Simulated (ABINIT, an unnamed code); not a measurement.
# Mo (Im-3m): electron-phonon coupling, part 3 of 7

How strong is the electron-phonon coupling in Mo (Im-3m)?

ABINIT 10.8.3; DFT PBE, scalar-relativistic, plane waves, PseudoDojo norm-conserving pseudopotentials.

So far. Step 3 (Relaxation): The volume changes by +1.4 % in this run and stands +1.4 % from the first cell. Step 4 (Ground state): The cell stands at -0.57 GPa: the relaxation ran with a smoothed and higher cutoff, and the difference is a stress of the finite basis. The relaxed cell has a = 3.161 Å (conventional setting).

### Step 6. Phonons on a q mesh

Linear response treats each wavevector of the 6×6×6 mesh in the unit cell; the first-order potentials are kept for the electron-phonon matrix elements.

The input, dfpt_q.abi:

```
ndtset 15

# wavevectors
qpt1 0.1666666667 0.0 0.0
qpt2 0.3333333333 0.0 0.0
qpt3 0.5 0.0 0.0
qpt4 0.1666666667 0.1666666667 0.0
qpt5 0.3333333333 0.1666666667 0.0
qpt6 0.3333333333 0.3333333333 0.0
qpt7 0.1666666667 0.1666666667 0.1666666667
qpt8 0.3333333333 0.1666666667 0.1666666667
qpt9 -0.1666666667 0.1666666667 0.1666666667
qpt10 -0.3333333333 0.3333333333 0.1666666667
qpt11 0.5 0.5 0.1666666667
qpt12 -0.3333333333 0.5 0.1666666667
qpt13 -0.3333333333 0.3333333333 0.3333333333
qpt14 0.5 0.5 0.3333333333
qpt15 0.5 0.5 0.5

# displacements
getwfk_filepath "gso_WFK"
getwfq_filepath "gso_WFK"
kptopt 3
nqpt 1
rfphon 1
rfatpol 1 1
rfdir 1 1 1
tolvrs 1.0d-10
prtwf 0
prtpot 1

# basis, mesh and filling
ecut 36.0
ngkpt 12 12 12
nshiftk 1
shiftk 0.0 0.0 0.0
istwfk *1
occopt 7
tsmear 0.01
nband 13
nstep 100
diemac 1000000.0
prtebands 0
prtgsr 0

# cell and atoms
acell 5.173722897 5.173722897 5.173722897
rprim 
    -0.5773502692 0.5773502692 0.5773502692
    0.5773502692 -0.5773502692 0.5773502692
    0.5773502692 0.5773502692 -0.5773502692
ntypat 1
znucl 42
natom 1
typat 1
xred 
    0.0 0.0 0.0
pp_dirpath "./pseudo"
pseudos "Mo.upf"
```

Launch:

```console
$ OMP_NUM_THREADS=1 mpirun -n 16 abinit dfpt_q.abi > dfpt_q.log
```

Numbers of over 12 decimals in the logs are rounded to 6 here.

dfpt_q.abo, the main output file:

```text
[banners, grids, parts of the stress and lines that vanish by symmetry left out]
- input  file    -> dfpt_q.abi
- output file    -> dfpt_q.abo
- root for input  files -> dfpt_qi
[...]
DATASET    1 : space group Im -3 m (#229); Bravais cI (body-center cubic)
[...]
nfft =       27000          nkpt =        1728
[...]
DATASET    2 : space group Im -3 m (#229); Bravais cI (body-center cubic)
[...]
nfft =       27000          nkpt =        1728
[...]
DATASET    3 : space group Im -3 m (#229); Bravais cI (body-center cubic)
[...]
nfft =       27000          nkpt =        1728
[...]
DATASET    4 : space group Im -3 m (#229); Bravais cI (body-center cubic)
[...]
nfft =       27000          nkpt =        1728
[...]
DATASET   14 : space group Im -3 m (#229); Bravais cI (body-center cubic)
[...]
nfft =       27000          nkpt =        1728
[...]
DATASET   15 : space group Im -3 m (#229); Bravais cI (body-center cubic)
[...]
nfft =       27000          nkpt =        1728
[...]
== DATASET  1 ==================================================================
[...]
cutoff_energies: {ecut:  36.0, pawecutdg:  -1.0, }
[...]
Perturbation : displacement of atom   1   along direction   1
[...]
-ETOT  1   16.589750385042     -2.249E+03 6.732E+00 7.297E+05
 ETOT  2   63.562129021392      4.697E+01 1.607E-01 3.096E+06
 ETOT  3   1.729771     -6.183E+01 3.499E-02 8.261E+03
 ETOT  4   1.561525     -1.682E-01 7.312E-04 1.012E+01
 ETOT  5   1.561053     -4.720E-04 7.718E-05 1.690E+00
[...]
At SCF step   12       vres2   =  4.83E-12 < tolvrs=  1.00E-10 =>converged.
[...]
Perturbation : displacement of atom   1   along direction   2
[...]
-ETOT  1   1.396894     -1.867E+03 6.556E+00 8.038E+02
[...]
At SCF step   10       vres2   =  1.17E-11 < tolvrs=  1.00E-10 =>converged.
[...]
Phonon wavevector (reduced coordinates) :  0.16667  0.00000  0.00000
 Phonon energies in Hartree :
[...]
Phonon frequencies in cm-1    :
-  7.639993E+01  9.383936E+01  1.455171E+02
[...]
== DATASET  2 ==================================================================
[...]
cutoff_energies: {ecut:  36.0, pawecutdg:  -1.0, }
[...]
Perturbation : displacement of atom   1   along direction   1
[...]
-ETOT  1   14.607994669277     -2.235E+03 6.630E+00 1.228E+05
[...]
At SCF step   12       vres2   =  3.31E-13 < tolvrs=  1.00E-10 =>converged.
[...]
Perturbation : displacement of atom   1   along direction   2
[...]
-ETOT  1   3.050532     -1.882E+03 6.507E+00 7.775E+02
[...]
At SCF step   12       vres2   =  3.90E-14 < tolvrs=  1.00E-10 =>converged.
[...]
Phonon wavevector (reduced coordinates) :  0.33333  0.00000  0.00000
 Phonon energies in Hartree :
[...]
Phonon frequencies in cm-1    :
-  1.444940E+02  1.639981E+02  2.288978E+02
[...]
== DATASET  3 ==================================================================
[...]
cutoff_energies: {ecut:  36.0, pawecutdg:  -1.0, }
[...]
Perturbation : displacement of atom   1   along direction   1
[...]
-ETOT  1   6.701533     -2.235E+03 6.369E+00 7.835E+03
[...]
Perturbation : displacement of atom   1   along direction   2
[...]
-ETOT  1   3.886970     -1.889E+03 6.551E+00 7.436E+02
[...]
Phonon wavevector (reduced coordinates) :  0.50000  0.00000  0.00000
 Phonon energies in Hartree :
[...]
Phonon frequencies in cm-1    :
-  1.495063E+02  1.982558E+02  2.632638E+02
[...]
== DATASET  4 ==================================================================
[...]
cutoff_energies: {ecut:  36.0, pawecutdg:  -1.0, }
[...]
Perturbation : displacement of atom   1   along direction   1
[...]
-ETOT  1   7.092714     -2.008E+03 6.604E+00 6.278E+04
[...]
Perturbation : displacement of atom   1   along direction   3
[...]
-ETOT  1   2.753600     -1.878E+03 6.653E+00 2.930E+03
[...]
Phonon wavevector (reduced coordinates) :  0.16667  0.16667  0.00000
 Phonon energies in Hartree :
[...]
Phonon frequencies in cm-1    :
-  1.417231E+02  1.441549E+02  2.108656E+02
[...]
== DATASET  5 ==================================================================
[...]
Perturbation : displacement of atom   1   along direction   1
[...]
-ETOT  1   6.679547     -2.139E+03 6.804E+00 1.065E+04
[...]
Perturbation : displacement of atom   1   along direction   2
[...]
-ETOT  1   4.838112     -1.964E+03 6.739E+00 4.017E+03
[...]
Perturbation : displacement of atom   1   along direction   3
[...]
-ETOT  1   4.109903     -1.889E+03 6.595E+00 8.851E+02
[...]
Phonon wavevector (reduced coordinates) :  0.33333  0.16667  0.00000
 Phonon energies in Hartree :
[...]
Phonon frequencies in cm-1    :
-  1.784656E+02  1.975146E+02  2.416717E+02
[...]
== DATASET  6 ==================================================================
[...]
Perturbation : displacement of atom   1   along direction   1
[...]
-ETOT  1   5.711134     -2.118E+03 6.814E+00 2.081E+03
[...]
Perturbation : displacement of atom   1   along direction   3
[...]
-ETOT  1   5.059144     -1.893E+03 6.642E+00 1.289E+03
[...]
Phonon wavevector (reduced coordinates) :  0.33333  0.33333  0.00000
 Phonon energies in Hartree :
[...]
Phonon frequencies in cm-1    :
-  2.092456E+02  2.263874E+02  2.263874E+02
[...]
== DATASET  7 ==================================================================
[...]
Perturbation : displacement of atom   1   along direction   1
[...]
-ETOT  1   4.955535     -1.979E+03 6.765E+00 6.477E+03
[...]
Phonon wavevector (reduced coordinates) :  0.16667  0.16667  0.16667
 Phonon energies in Hartree :
[...]
Phonon frequencies in cm-1    :
-  1.908362E+02  1.908362E+02  2.254029E+02
[...]
== DATASET  8 ==================================================================
[...]
Phonon wavevector (reduced coordinates) :  0.33333  0.16667  0.16667
 Phonon energies in Hartree :
[...]
Phonon frequencies in cm-1    :
-  2.012352E+02  2.147053E+02  2.320686E+02
[...]
== DATASET  9 ==================================================================
[...]
Phonon wavevector (reduced coordinates) : -0.16667  0.16667  0.16667
 Phonon energies in Hartree :
[...]
Phonon frequencies in cm-1    :
-  1.078000E+02  1.078000E+02  2.036163E+02
[...]
== DATASET 10 ==================================================================
[...]
Phonon wavevector (reduced coordinates) : -0.33333  0.33333  0.16667
 Phonon energies in Hartree :
[...]
Phonon frequencies in cm-1    :
-  1.574886E+02  1.669371E+02  2.415498E+02
[...]
== DATASET 11 ==================================================================
[...]
Perturbation : displacement of atom   1   along direction   3
[...]
-ETOT  1   5.190300     -1.939E+03 7.575E+00 3.535E+03
[...]
Phonon wavevector (reduced coordinates) :  0.50000  0.50000  0.16667
 Phonon energies in Hartree :
[...]
Phonon frequencies in cm-1    :
-  1.630063E+02  2.171812E+02  2.497275E+02
[...]
== DATASET 12 ==================================================================
[...]
Perturbation : displacement of atom   1   along direction   1
[...]
-ETOT  1   6.138036     -2.076E+03 6.985E+00 5.261E+03
[...]
Perturbation : displacement of atom   1   along direction   2
[...]
-ETOT  1   6.228874     -2.164E+03 6.660E+00 8.474E+03
[...]
Perturbation : displacement of atom   1   along direction   3
[...]
-ETOT  1   5.490917     -1.929E+03 6.968E+00 3.858E+03
[...]
Phonon wavevector (reduced coordinates) : -0.33333  0.50000  0.16667
 Phonon energies in Hartree :
[...]
Phonon frequencies in cm-1    :
-  1.881295E+02  2.047502E+02  2.461680E+02
[...]
== DATASET 13 ==================================================================
[...]
Perturbation : displacement of atom   1   along direction   1
[...]
-ETOT  1   6.752594     -2.060E+03 6.581E+00 1.051E+04
[...]
Phonon wavevector (reduced coordinates) : -0.33333  0.33333  0.33333
 Phonon energies in Hartree :
[...]
Phonon frequencies in cm-1    :
-  1.817864E+02  1.817864E+02  2.571270E+02
[...]
== DATASET 14 ==================================================================
[...]
cutoff_energies: {ecut:  36.0, pawecutdg:  -1.0, }
[...]
Perturbation : displacement of atom   1   along direction   1
[...]
-ETOT  1   4.629702     -2.099E+03 6.323E+00 1.138E+03
[...]
Perturbation : displacement of atom   1   along direction   3
[...]
-ETOT  1   6.007163     -2.025E+03 2.091E+01 4.159E+03
[...]
At SCF step   11       vres2   =  2.17E-11 < tolvrs=  1.00E-10 =>converged.
[...]
Phonon wavevector (reduced coordinates) :  0.50000  0.50000  0.33333
 Phonon energies in Hartree :
[...]
Phonon frequencies in cm-1    :
-  1.838939E+02  2.125295E+02  2.248839E+02
[...]
== DATASET 15 ==================================================================
[...]
cutoff_energies: {ecut:  36.0, pawecutdg:  -1.0, }
[...]
Perturbation : displacement of atom   1   along direction   1
[...]
-ETOT  1   3.935814     -2.063E+03 6.416E+00 2.291E+02
[...]
ETOT 10   3.495166      3.638E-11 3.159E-08 1.508E-09
 ETOT 11   3.495166     -7.276E-12 2.324E-09 5.000E-14
 At SCF step   11       vres2   =  5.00E-14 < tolvrs=  1.00E-10 =>converged.
[...]
Phonon wavevector (reduced coordinates) :  0.50000  0.50000  0.50000
 Phonon energies in Hartree :
[...]
Phonon frequencies in cm-1    :
-  1.896423E+02  1.896423E+02  1.896423E+02
[...]
fcart2     0.0000000000E+00  0.0000000000E+00  0.0000000000E+00
            fcart3     0.0000000000E+00  0.0000000000E+00  0.000000
================================================================================
```

Read from the output:

```yaml
lowest_mode_on_the_q_mesh_acoustic_ones_at_the_zone_centre_apart: 76.4 cm⁻¹
```

Frequencies (cm⁻¹) before the sum rule at the irreducible wavevectors but Γ, which is solved apart; negative means imaginary. Frequencies by wavevector:

| q (fractions) | star | mode 1 | mode 2 | mode 3 |
| --- | --- | --- | --- | --- |
| 0.1667 0 0 | 12 | 76.4 | 93.84 | 145.5 |
| 0.3333 0 0 | 12 | 144.5 | 164 | 228.9 |
| 0.5 0 0 | 6 | 149.5 | 198.3 | 263.3 |
| 0.1667 0.1667 0 | 24 | 141.7 | 144.2 | 210.9 |
| 0.3333 0.1667 0 | 48 | 178.5 | 197.5 | 241.7 |
| 0.3333 0.3333 0 | 8 | 209.2 | 226.4 | 226.4 |
| 0.1667 0.1667 0.1667 | 8 | 190.8 | 190.8 | 225.4 |
| 0.3333 0.1667 0.1667 | 12 | 201.2 | 214.7 | 232.1 |
| -0.1667 0.1667 0.1667 | 6 | 107.8 | 107.8 | 203.6 |
| -0.3333 0.3333 0.1667 | 24 | 157.5 | 166.9 | 241.6 |
| 0.5 0.5 0.1667 | 12 | 163 | 217.2 | 249.7 |
| -0.3333 0.5 0.1667 | 24 | 188.1 | 204.8 | 246.2 |
| -0.3333 0.3333 0.3333 | 6 | 181.8 | 181.8 | 257.1 |
| 0.5 0.5 0.3333 | 12 | 183.9 | 212.5 | 224.9 |
| 0.5 0.5 0.5 | 1 | 189.6 | 189.6 | 189.6 |

### Step 7. Interpolated phonon bands

anaddb transforms the dynamical matrices to force constants and back along the path; points of the mesh come back as solved, but for the sum rule and, in polar crystals, the LO-TO term at Γ; the rest is interpolation.

The input, anaddb.abi:

```
ddb_filepath "all_DDB"
output_file "anaddb.abo"
outdata_prefix "anaddb"
ifcflag 1
ngqpt 6 6 6
nqshft 1
q1shft 0.0 0.0 0.0
asr 1
chneut 0
dipdip 0
dipquad 0
quadquad 0
enunit 0
eivec 0
nph1l 62
qph1l 
    0.0 0.0 0.0 1.0
    0.05 -0.05 0.05 1.0
    0.1 -0.1 0.1 1.0
    0.15 -0.15 0.15 1.0
    0.2 -0.2 0.2 1.0
    0.25 -0.25 0.25 1.0
    0.3 -0.3 0.3 1.0
    0.35 -0.35 0.35 1.0
    0.4 -0.4 0.4 1.0
    0.45 -0.45 0.45 1.0
    0.5 -0.5 0.5 1.0
    0.45 -0.45 0.5 1.0
    0.4 -0.4 0.5 1.0
    0.35 -0.35 0.5 1.0
    0.3 -0.3 0.5 1.0
    0.25 -0.25 0.5 1.0
    0.2 -0.2 0.5 1.0
    0.15 -0.15 0.5 1.0
    0.1 -0.1 0.5 1.0
    0.05 -0.05 0.5 1.0
    0.0 0.0 0.5 1.0
    0.0 0.0 0.45 1.0
    0.0 0.0 0.4 1.0
    0.0 0.0 0.35 1.0
    0.0 0.0 0.3 1.0
    0.0 0.0 0.25 1.0
    0.0 0.0 0.2 1.0
    0.0 0.0 0.15 1.0
    0.0 0.0 0.1 1.0
    0.0 0.0 0.05 1.0
    0.0 0.0 0.0 1.0
    0.025 0.025 0.025 1.0
    0.05 0.05 0.05 1.0
    0.075 0.075 0.075 1.0
    0.1 0.1 0.1 1.0
    0.125 0.125 0.125 1.0
    0.15 0.15 0.15 1.0
    0.175 0.175 0.175 1.0
    0.2 0.2 0.2 1.0
    0.225 0.225 0.225 1.0
    0.25 0.25 0.25 1.0
    0.275 0.175 0.275 1.0
    0.3 0.1 0.3 1.0
    0.325 0.025 0.325 1.0
    0.35 -0.05 0.35 1.0
    0.375 -0.125 0.375 1.0
    0.4 -0.2 0.4 1.0
    0.425 -0.275 0.425 1.0
    0.45 -0.35 0.45 1.0
    0.475 -0.425 0.475 1.0
    0.5 -0.5 0.5 1.0
    0.25 0.25 0.25 1.0
    0.225 0.225 0.275 1.0
    0.2 0.2 0.3 1.0
    0.175 0.175 0.325 1.0
    0.15 0.15 0.35 1.0
    0.125 0.125 0.375 1.0
    0.1 0.1 0.4 1.0
    0.075 0.075 0.425 1.0
    0.05 0.05 0.45 1.0
    0.025 0.025 0.475 1.0
    0.0 0.0 0.5 1.0
```

The input, mrgddb.in:

```
all_DDB
merged
16
dfpt_gammao_DDB
dfpt_qo_DS1_DDB
dfpt_qo_DS2_DDB
dfpt_qo_DS3_DDB
dfpt_qo_DS4_DDB
dfpt_qo_DS5_DDB
dfpt_qo_DS6_DDB
dfpt_qo_DS7_DDB
dfpt_qo_DS8_DDB
dfpt_qo_DS9_DDB
dfpt_qo_DS10_DDB
dfpt_qo_DS11_DDB
dfpt_qo_DS12_DDB
dfpt_qo_DS13_DDB
dfpt_qo_DS14_DDB
dfpt_qo_DS15_DDB
```

Launch:

```console
$ mrgddb < mrgddb.in > mrgddb.log
$ OMP_NUM_THREADS=1 anaddb anaddb.abi > anaddb.log
```

anaddb.abo, the main output file:

```text
[banners, grids, parts of the stress and lines that vanish by symmetry left out]
-outvars_anaddb: echo values of input variables ----------------------

 Flags :
[...]
Phonon wavevector (reduced coordinates) :  0.00000  0.00000  0.00000
 Phonon energies in Hartree :
[...]
Phonon frequencies in cm-1    :
-  0.000000E+00  0.000000E+00  0.000000E+00
[...]
Phonon wavevector (reduced coordinates) :  0.05000 -0.05000  0.05000
 Phonon energies in Hartree :
[...]
Phonon frequencies in cm-1    :
-  2.210547E+01  2.210547E+01  7.672273E+01
[...]
Phonon wavevector (reduced coordinates) :  0.10000 -0.10000  0.10000
 Phonon energies in Hartree :
[...]
Phonon frequencies in cm-1    :
-  5.560552E+01  5.560552E+01  1.439699E+02
[...]
Phonon wavevector (reduced coordinates) :  0.15000 -0.15000  0.15000
 Phonon energies in Hartree :
[...]
Phonon frequencies in cm-1    :
-  9.505691E+01  9.505691E+01  1.922951E+02
  Phonon wavevector (reduced coordinates) :  0.20000 -0.20000  0.20000
 Phonon energies in Hartree :
[...]
Phonon frequencies in cm-1    :
-  1.309748E+02  1.309748E+02  2.206462E+02
  Phonon wavevector (reduced coordinates) :  0.25000 -0.25000  0.25000
 Phonon energies in Hartree :
[...]
Phonon frequencies in cm-1    :
-  1.580972E+02  1.580972E+02  2.393241E+02
  Phonon wavevector (reduced coordinates) :  0.30000 -0.30000  0.30000
 Phonon energies in Hartree :
[...]
Phonon frequencies in cm-1    :
-  1.752991E+02  1.752991E+02  2.540051E+02
  Phonon wavevector (reduced coordinates) :  0.35000 -0.35000  0.35000
 Phonon energies in Hartree :
[...]
Phonon frequencies in cm-1    :
-  1.838385E+02  1.838385E+02  2.552985E+02
  Phonon wavevector (reduced coordinates) :  0.40000 -0.40000  0.40000
 Phonon energies in Hartree :
[...]
Phonon frequencies in cm-1    :
-  1.871571E+02  1.871571E+02  2.354967E+02
  Phonon wavevector (reduced coordinates) :  0.45000 -0.45000  0.45000
 Phonon energies in Hartree :
[...]
Phonon frequencies in cm-1    :
-  1.888632E+02  1.888632E+02  2.050693E+02
  Phonon wavevector (reduced coordinates) :  0.50000 -0.50000  0.50000
 Phonon energies in Hartree :
[...]
Phonon frequencies in cm-1    :
-  1.896374E+02  1.896374E+02  1.896374E+02
  Phonon wavevector (reduced coordinates) :  0.45000 -0.45000  0.50000
 Phonon energies in Hartree :
[...]
Phonon frequencies in cm-1    :
-  1.891937E+02  1.916641E+02  1.954102E+02
  Phonon wavevector (reduced coordinates) :  0.40000 -0.40000  0.50000
 Phonon energies in Hartree :
[...]
Phonon frequencies in cm-1    :
-  1.877726E+02  1.979782E+02  2.087178E+02
  Phonon wavevector (reduced coordinates) :  0.35000 -0.35000  0.50000
 Phonon energies in Hartree :
[...]
Phonon frequencies in cm-1    :
-  1.851115E+02  2.083962E+02  2.217101E+02
[...]
Phonon wavevector (reduced coordinates) :  0.17500  0.17500  0.32500
 Phonon energies in Hartree :
[...]
Phonon frequencies in cm-1    :
-  2.022706E+02  2.158052E+02  2.306715E+02
  Phonon wavevector (reduced coordinates) :  0.15000  0.15000  0.35000
 Phonon energies in Hartree :
[...]
Phonon frequencies in cm-1    :
-  1.997020E+02  2.113350E+02  2.350456E+02
  Phonon wavevector (reduced coordinates) :  0.12500  0.12500  0.37500
 Phonon energies in Hartree :
[...]
Phonon frequencies in cm-1    :
-  1.986173E+02  2.030950E+02  2.402223E+02
  Phonon wavevector (reduced coordinates) :  0.10000  0.10000  0.40000
 Phonon energies in Hartree :
[...]
Phonon frequencies in cm-1    :
-  1.912903E+02  1.984432E+02  2.462227E+02
  Phonon wavevector (reduced coordinates) :  0.07500  0.07500  0.42500
 Phonon energies in Hartree :
[...]
Phonon frequencies in cm-1    :
-  1.772977E+02  1.985260E+02  2.524839E+02
  Phonon wavevector (reduced coordinates) :  0.05000  0.05000  0.45000
 Phonon energies in Hartree :
[...]
Phonon frequencies in cm-1    :
-  1.635847E+02  1.984914E+02  2.580452E+02
  Phonon wavevector (reduced coordinates) :  0.02500  0.02500  0.47500
 Phonon energies in Hartree :
[...]
Phonon frequencies in cm-1    :
-  1.533349E+02  1.983374E+02  2.618880E+02
  Phonon wavevector (reduced coordinates) :  0.00000  0.00000  0.50000
 Phonon energies in Hartree :
[...]
Phonon frequencies in cm-1    :
-  1.495002E+02  1.982512E+02  2.632603E+02
-
```

This step gave:

```
lowest frequency on the path : 0 cm⁻¹
```

Anaddb. The phonon branches at the labelled points (cm⁻¹):

| point | branch 1 | branch 2 | branch 3 |
| --- | --- | --- | --- |
| Γ | 0 | 0 | 0 |
| halfway | 158 | 158 | 239 |
| H | 190 | 190 | 190 |
| halfway | 175 | 228 | 234 |
| N | 150 | 198 | 263 |
| halfway | 121 | 132 | 195 |
| Γ | 0 | 0 | 0 |
| halfway | 157 | 157 | 211 |
| P | 217 | 217 | 217 |
| halfway | 209 | 225 | 225 |
| H | 190 | 190 | 190 |
| jump to P | 217 | 217 | 217 |
| halfway | 199 | 203 | 240 |
| N | 150 | 198 | 263 |

The phonon branches as a text plot (rows in cm⁻¹):

```
    258 |       **         ****                                **
    247 |                 *    *                              *
    236 |     **  *      *      *             *             **
    225 |    *         ****                 ** * *****     *
    214 |             *                    *   *** ******  ***
    203 |          *  **   ***                *   *    **   *****
    192 |   *     *****       *  *        *  *           **   *
    181 |        *     **      *            *
    170 |       *        **     * *
    159 |     **           *             * *                   *
    148 |  *                *****                               *
    137 |                          *
    126 |    *                   *        *
    115 |
    104 |                         *     *
     93 |   *                     * *    *
     82 |                          *
     71 | *                        *
     60 |  *                        *  **
     49 |                            *
     38 |                           *
     27 | *                          * *
     16 |                            *
      5 |*                            *
         Γ           H       N        Γ         P        H|P    N
```

All branches are real along the path.

(Continued in part 4 of 7.)

[Host names and launcher messages were left out of these logs when they were recorded.]

[Logs are printed without paths, hosts, clocks, repeated set-up lines and the standing remarks that a program may print on its own settings, such as how far it seeks lower states.]

[Hosts, paths, dates, database ids (printed as entryN), source tags and the programs' standing remarks are cut or masked in the printed files.]
